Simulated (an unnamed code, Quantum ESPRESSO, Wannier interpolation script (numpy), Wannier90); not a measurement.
# Berry curvature and Hall response of VRu, part 2 of 2

Wanted: a Wannier model of VRu with spin–orbit coupling, checked against the run, and its Hall response.

Quantum ESPRESSO and Wannier90; PBE, plane waves, spinors with spin–orbit coupling; Wannier interpolation.

So far. Step 2 (Self-consistent run): The largest moment ends at 0.35 μB, far under the largest typed one.

## (7) Hall conductivity by postw90

Level of this step: PBE plane-wave DFT on spinors with spin-orbit coupling, PseudoDojo norm-conserving fully relativistic potentials; Wannier interpolation, rigid bands, intrinsic parts; majority spin along the axis (Wannier90).

postw90 sums the same curvature point by point at zero temperature, here on a coarse mesh as a check of size and sign.

Input file w.win:

```
(the same file with)
berry = true
berry_task = ahc
berry_kmesh = 15 15 15
berry_curv_adpt_kmesh = 5
berry_curv_adpt_kmesh_thresh = 200
fermi_energy_min = 19.7940
fermi_energy_max = 21.7940
fermi_energy_step = 0.1
```

The run is started by

```
> OMP_NUM_THREADS=1 mpirun -n 2 postw90.x w > ahc.out
```

The program printed:

```text
[excerpt: banners, tables of k-points and intermediate centres left out]
                                    SYSTEM
                                    ------
                              Lattice Vectors (Ang)
                    a_1     2.944000   0.000000   0.000000
                    a_2     0.000000   2.944000   0.000000
                    a_3     0.000000   0.000000   3.126000
                   Unit Cell Volume:      27.09347  (Ang^3)
                        Reciprocal-Space Vectors (Ang^-1)
                    b_1     2.134234   0.000000   0.000000
                    b_2     0.000000   2.134234   0.000000
                    b_3     0.000000   0.000000   2.009976
 *----------------------------------------------------------------------------*
 |   Site       Fractional Coordinate          Cartesian Coordinate (Ang)     |
 +----------------------------------------------------------------------------+
 | v    1   0.50000   0.50000   0.50000   |    1.47200   1.47200   1.56300    |
 | ru   1   0.00000   0.00000   0.00000   |    0.00000   0.00000   0.00000    |
 *----------------------------------------------------------------------------*
 *-------------------------------- POSTW90 -----------------------------------*
 |  Number of Wannier Functions               :                36             |
 |  Number of electrons per state             :                 1             |
 |  Scissor shift applied to conduction bands :             0.000             |
 |  Number of valence bands                   :       not defined             |
 |  Fermi energy     :      21 steps from   19.794 to   21.794 eV             |
 |  Output verbosity (1=low, 5=high)          :                 1             |
 |  Timing Level (1=low, 5=high)              :                 1             |
[... cut ...]
 ==========     0.0000     0.0000  -170.8231
 Fermi energy (ev):   20.7940
  Points triggering refinement:    0( 0.00%)
 AHC (S/cm)       x          y          z
 ==========     0.0000    -0.0000  -336.9690
 Fermi energy (ev):   20.8940
  Points triggering refinement:   24( 0.71%)
 AHC (S/cm)       x          y          z
 ==========     0.0000     0.0000  -230.0213
 Fermi energy (ev):   20.9940
  Points triggering refinement:   40( 1.19%)
 AHC (S/cm)       x          y          z
 ==========    -0.0000    -0.0000  -331.0050
 Fermi energy (ev):   21.0940
  Points triggering refinement:    0( 0.00%)
 AHC (S/cm)       x          y          z
 ==========     0.0000    -0.0000    75.1621
 Fermi energy (ev):   21.1940
  Points triggering refinement:    0( 0.00%)
 AHC (S/cm)       x          y          z
 ==========     0.0000    -0.0000   -93.5208
 Fermi energy (ev):   21.2940
  Points triggering refinement:   24( 0.71%)
 AHC (S/cm)       x          y          z
 ==========     0.0000    -0.0000    97.7403
 Fermi energy (ev):   21.3940
  Points triggering refinement:   24( 0.71%)
 AHC (S/cm)       x          y          z
 ==========     0.0000    -0.0000   263.9503
 Fermi energy (ev):   21.4940
  Points triggering refinement:   16( 0.47%)
 AHC (S/cm)       x          y          z
 ==========     0.0000    -0.0000   413.7323
 Fermi energy (ev):   21.5940
  Points triggering refinement:   48( 1.42%)
 AHC (S/cm)       x          y          z
 ==========    -0.0000    -0.0000   325.0777
 Fermi energy (ev):   21.6940
  Points triggering refinement:    8( 0.24%)
 AHC (S/cm)       x          y          z
 ==========     0.0000    -0.0000   573.6224
 Fermi energy (ev):   21.7940
  Points triggering refinement:   48( 1.42%)
 AHC (S/cm)       x          y          z
 ==========     0.0000     0.0000  -286.8762
 *===========================================================================*
 *===========================================================================*
 All done: postw90 exiting
```

T = 0 K, mesh [15, 15, 15]. The anomalous Hall conductivity, xy by shift of the Fermi energy, zero at the Fermi energy typed for the model:

```csv
shift of the Fermi energy (eV),"anomalous Hall conductivity, xy (S/cm)"
-1.000,-46.3
-0.900,52.6
-0.800,6.8
-0.700,117
-0.600,95.7
-0.500,-191
-0.400,-39.7
-0.300,143
-0.200,238
-0.100,-171
0.000,-337
0.100,-230
0.200,-331
0.300,75.2
0.400,-93.5
0.500,97.7
0.600,264
0.700,414
0.800,325
0.900,574
1.000,-287
```

The scan is centred on the Fermi energy typed for the model. At zero temperature and on this coarse mesh it is a rough check.

## (8) Interpolation on dense meshes

Now the model is summed over the zone. Several meshes show the convergence; the finer ones use the symmetry of the state to skip equivalent points.

A script takes Wannier90's subspace and gauge as they are, with no iterations of its own, and reads the exact spin matrices. Pairs of states closer than 0.02 eV are damped in the spin and orbital sums (the key broadening serves the optics alone). Meshes are rounded to multiples of the Wannier mesh, and the results are averaged over the point group, which imposes its zeros and equalities. Vectors are given as (σ_yz, σ_zx, σ_xy). The axis is that of the majority spin, which the programs print as a positive magnetization (up less down electrons); the magnetic moment of electrons points against their spin, so papers that count along it give the other sign.

Input file berry.in:

```
seed = w
model = wannier90
reduce_mesh = true
fermi_energy = 20.79405
temperature = 100
threads = 2
electrons = 13
moments = 0.000 -0.000 0.350  0.000 -0.000 -0.028
meshes = 20 20 20  40 40 40  60 60 60
outer_window = 12.65 67.71
frozen_window = 12.65 23.79
broadening = 0.05
plane = -0.0 -0.5 -0.5  0 1 0  0 0 1
plane_points = 61
node_window = 0.2
node_mesh = 14
```

The run is started by

```
> python berry.py berry.in
```

The program printed:

```text
Wannier interpolation of Berry-phase quantities

 bands 74, functions 36, k-points 125 (5 5 5), neighbours 6
 states in the outer window: 68 to 73; frozen: 20 to 24
 subspace: Omega_I = 26.2244 A^2 [...]; least singular value of the projections 1.16e-01; [...]; share on the trial orbitals 0.9900
 total spread 45.4743 A^2
   n      centre (A)                     spread (A^2)
   1    1.4720    1.4720    1.5630     1.8830
   2    1.4720    1.4720    1.5630     1.8928
   3    1.4720    1.4720    1.5630     1.8552
   4    1.4720    1.4720    1.5630     1.8587
   5    1.4720    1.4720    1.5630     1.7999
   6    1.4720    1.4720    1.5630     1.8099
[...]
sums are averaged over 16 operations of the point group (8 with time reversal)
 Fermi level of the model for 13 electrons at 100 K: 20.8069 eV (+13 meV from the typed one)
 model ready after 11 s

 anomalous Hall conductivity at the Fermi level (S/cm)
   mesh            T = 0: yz          zx          xy    |  T: yz          zx          xy       seconds   points summed
   20   20   20          0.0         0.0     -1385.0  |         0.0         0.0      -711.6      11.9      8000
   40   40   40          0.0         0.0      -483.2  |         0.0         0.0      -402.4      14.0      9375
   60   60   60          0.0         0.0      -308.5  |         0.0         0.0      -399.7      35.6     24500
 mesh 20 20 20: spin Hall z:xy x:yz y:zx     189.8    -248.1    -112.0; orbital    5173.7    4290.1    3652.0; Nernst   0.000   0.000   0.266
 mesh 40 40 40: spin Hall z:xy x:yz y:zx     167.7    -373.9     -75.6; orbital    5133.7    4151.6    3781.5; Nernst   0.000   0.000   0.503
 mesh 60 60 60: spin Hall z:xy x:yz y:zx     190.0    -248.6      16.0; orbital    5104.6    4211.8    3748.1; Nernst   0.000   0.000   3.077
 largest part removed by the averaging on the shifted mesh 20 20 20 (noise of model and mesh): ahc 95, shc 165, ohc 431

 at the Fermi level, T = 100 K: states below 13.001, density of states 3.578 /eV a cell
 anomalous Nernst conductivity yz zx xy (A/(m K)):     0.000     0.000     3.077
 plasma energies xx yy zz (eV):    6.162    6.162    5.556
 spin moment of the model (muB):    0.000    0.000    0.412
 orbital moment about the atoms (muB):   0.0000   0.0000  -0.0047
 spin Hall conductivity ((hbar/e) S/cm); rows current, columns field
   x         0.0        0.0        0.0
             0.0        0.0     -248.6
             0.0      -16.0        0.0
   y         0.0        0.0      248.6
             0.0        0.0        0.0
            16.0        0.0        0.0
   z         0.0      190.0        0.0
          -190.0        0.0        0.0
             0.0        0.0        0.0
 orbital (atom-centred) Hall conductivity ((hbar/e) S/cm); rows current, columns field
   x         0.0        0.0        0.0
             0.0        0.0     4211.8
             0.0    -3748.1        0.0
   y         0.0        0.0    -4211.8
             0.0        0.0        0.0
          3748.1        0.0        0.0
   z         0.0     5104.6        0.0
         -5104.6        0.0        0.0
             0.0        0.0        0.0
[...]
curvature map on 61 x 61 points: largest |Omega| x y z (A^2)        0.0      176.0      221.4

 touching points of neighbouring bands within 0.2 eV: 40 found (14 s; the search isn't exhaustive)
    k (fractional)              lower band  E-EF (eV)  Chern number
   0.0000   0.2781   0.1509       14      -0.076 line or unresolved
   0.2781   0.0000   0.1509       14      -0.076 line or unresolved
  -0.0475  -0.0316   0.5000       16       0.077 line or unresolved
   0.2243  -0.1347  -0.5000       15       0.131 line or unresolved
  -0.1347   0.2243   0.5000       15       0.131 line or unresolved
  -0.2928   0.0000   0.2280       14      -0.052 line or unresolved
   0.0000  -0.2928   0.2280       14      -0.052 line or unresolved
  -0.2673   0.0000   0.1521       14      -0.023 line or unresolved
   0.0000  -0.2673   0.1521       14      -0.023 line or unresolved
   0.1954  -0.4873   0.0000       14       0.000 line or unresolved
  -0.4873   0.1954   0.0000       14       0.000 line or unresolved
  -0.1966   0.4253   0.1507       13      -0.026 line or unresolved
   0.4253  -0.1966   0.1507       13      -0.026 line or unresolved
  -0.5000   0.1842  -0.1612       13      -0.129 line or unresolved
   0.1842  -0.5000  -0.1612       13      -0.129 line or unresolved
   0.4253  -0.1966  -0.1507       13      -0.026 line or unresolved
  -0.1966   0.4253  -0.1507       13      -0.026 line or unresolved
   0.0000   0.2928   0.2280       14      -0.052 line or unresolved
   0.2928   0.0000   0.2280       14      -0.052 line or unresolved
   0.2175  -0.1479   0.5000       13      -0.051 line or unresolved
  -0.1479   0.2175   0.5000       13      -0.051 line or unresolved
  -0.2142  -0.1753  -0.5000       13       0.050 line or unresolved
   0.0000  -0.1906   0.2283       14       0.106 line or unresolved
  -0.1906   0.0000   0.2283       14       0.106 line or unresolved
   0.2174   0.1483   0.5000       13      -0.050 line or unresolved
   0.1483   0.2174  -0.5000       13      -0.050 line or unresolved
  -0.1906   0.0000  -0.2283       14       0.106 line or unresolved
   0.0000  -0.1906  -0.2283       14       0.106 line or unresolved
  -0.1285  -0.3497   0.0000       15      -0.047 line or unresolved
  -0.3497  -0.1285   0.0000       15      -0.047 line or unresolved
  -0.1842  -0.5000   0.1612       13      -0.129 line or unresolved
  -0.5000  -0.1842   0.1612       13      -0.129 line or unresolved
   0.1233  -0.4140  -0.0060       16       0.166 line or unresolved
  -0.4140   0.1233  -0.0060       16       0.166 line or unresolved
   0.0000   0.2928  -0.2280       14      -0.052 line or unresolved
   0.2928   0.0000  -0.2280       14      -0.052 line or unresolved
  -0.4253  -0.1966   0.1507       13      -0.026 line or unresolved
  -0.1966  -0.4253   0.1507       13      -0.026 line or unresolved
   0.0000   0.1906   0.2283       14       0.106 line or unresolved
   0.1906   0.0000   0.2283       14       0.106 line or unresolved

 done after 95 s
```

The job ended after 95 s (2 threads; peak memory 0.59 GiB; 2.7 min of CPU time).

The model could not be held against a path, so its sums are not taken as properties.

Numbers from this step:

| Property | Result |
| --- | --- |
| least singular value of the projections | 0.1159 |

## (9) Spin Hall conductivity by postw90

postw90 gives one component by its own formula, as a check of size and sign.

Input file w.win:

```
(the same file with)
berry = true
berry_task = shc
shc_method = qiao
berry_kmesh = 15 15 15
shc_alpha = 3
shc_beta = 1
shc_gamma = 2
kubo_adpt_smr = false
kubo_smr_fixed_en_width = 0.02
fermi_energy_min = 19.7940
fermi_energy_max = 21.7940
fermi_energy_step = 0.1
```

The run is started by

```
> OMP_NUM_THREADS=1 mpirun -n 2 postw90.x w > shc.out
```

The program printed:

```text
[excerpt: banners, tables of k-points and intermediate centres left out]
                                    SYSTEM
                                    ------
                              Lattice Vectors (Ang)
                    a_1     2.944000   0.000000   0.000000
                    a_2     0.000000   2.944000   0.000000
                    a_3     0.000000   0.000000   3.126000
                   Unit Cell Volume:      27.09347  (Ang^3)
                        Reciprocal-Space Vectors (Ang^-1)
                    b_1     2.134234   0.000000   0.000000
                    b_2     0.000000   2.134234   0.000000
                    b_3     0.000000   0.000000   2.009976
 *----------------------------------------------------------------------------*
 |   Site       Fractional Coordinate          Cartesian Coordinate (Ang)     |
 +----------------------------------------------------------------------------+
 | v    1   0.50000   0.50000   0.50000   |    1.47200   1.47200   1.56300    |
 | ru   1   0.00000   0.00000   0.00000   |    0.00000   0.00000   0.00000    |
 *----------------------------------------------------------------------------*
 *-------------------------------- POSTW90 -----------------------------------*
 |  Number of Wannier Functions               :                36             |
 |  Number of electrons per state             :                 1             |
 |  Scissor shift applied to conduction bands :             0.000             |
 |  Number of valence bands                   :       not defined             |
 |  Fermi energy     :      21 steps from   19.794 to   21.794 eV             |
 |  Output verbosity (1=low, 5=high)          :                 1             |
 |  Timing Level (1=low, 5=high)              :                 1             |
[... cut ...]
 +----------------------------------------------------------------------------+
 | Completeness relation is fully satisfied [Eq. (B1), PRB 56, 12847 (1997)]  |
 +----------------------------------------------------------------------------+
 |                  b_k Vectors (Ang^-1) and Weights (Ang^2)                  |
 |                  ----------------------------------------                  |
 |            No.         b_k(x)      b_k(y)      b_k(z)        w_b           |
 |            ---        --------------------------------     --------        |
 +----------------------------------------------------------------------------+
 |                           b_k Directions (Ang^-1)                          |
 |                           -----------------------                          |
 |            No.           x           y           z                         |
 |            ---        --------------------------------                     |
 +----------------------------------------------------------------------------+
 Reading restart information from file w.chk :
 written on   at 20:47:34 ... done
 Reading overlaps from w.mmn in get_AA_R
 Reading spin matrices from w.spn in get_SS_R : Created
 Reading spin matrices from w.spn in get_SHC_R : Created
 Reading overlaps from w.mmn in get_SHC_R
 Properties calculated in module  b e r r y
   * Spin Hall Conductivity
     Qiao's SHC (Phys.Rev.B 98.214402)
     Fermi energy scan
 Calculation started
   k-points       wall      diff
 Interpolation grid: 15 15 15
 Using fixed smearing
       fixed smearing width    0.020 eV
 Output data files related to Spin Hall conductivity:
   * w-shc-fermiscan.dat
 All done: postw90 exiting
```

The component asked for, y:zx, has its spin off the axis of the moments.

T = 0 K, mesh [15, 15, 15]. The spin Hall conductivity, y:zx by shift of the Fermi energy, zero at the Fermi energy typed for the model:

```csv
shift of the Fermi energy (eV),"spin Hall conductivity, y:zx ((hbar/e) S/cm)"
-1.000,49.9
-0.900,-7.9
-0.800,-84.5
-0.700,-3.9
-0.600,1331
-0.500,-21.3
-0.400,-35.8
-0.300,156
-0.200,-164
-0.100,-28.7
0.000,138
0.100,293
0.200,1122
0.300,151
0.400,-220
0.500,3343
0.600,598
0.700,-321
0.800,-30.3
0.900,-59.8
1.000,845
```

The scan is centred on the Fermi energy typed for the model. At zero temperature and on this coarse mesh it is a rough check.

## (10) Summary of results

- Hall conductivities: none obtained

In words: No Hall value is taken from this chain: the model could not be checked on a path, as told above.

[Logs and program files are shortened in this print: banners, set-up blocks, solver, clock and traceback lines can be left out without a mark of their own.]

[Logs are printed without paths, hosts, clocks, repeated set-up lines and the standing remarks that a program may print on its own settings, such as how far it seeks lower states.]

[Hosts, paths, dates, database ids (printed as entryN), source tags and the programs' standing remarks are cut or masked in the printed files.]

[Where a cell is said to come from a database of computed structures, the database is the Materials Project.]

[Lattice constants of own cells that a recipe calls measured were typed without a cited source.]

[This study's Quantum ESPRESSO runs used version 7.5.]
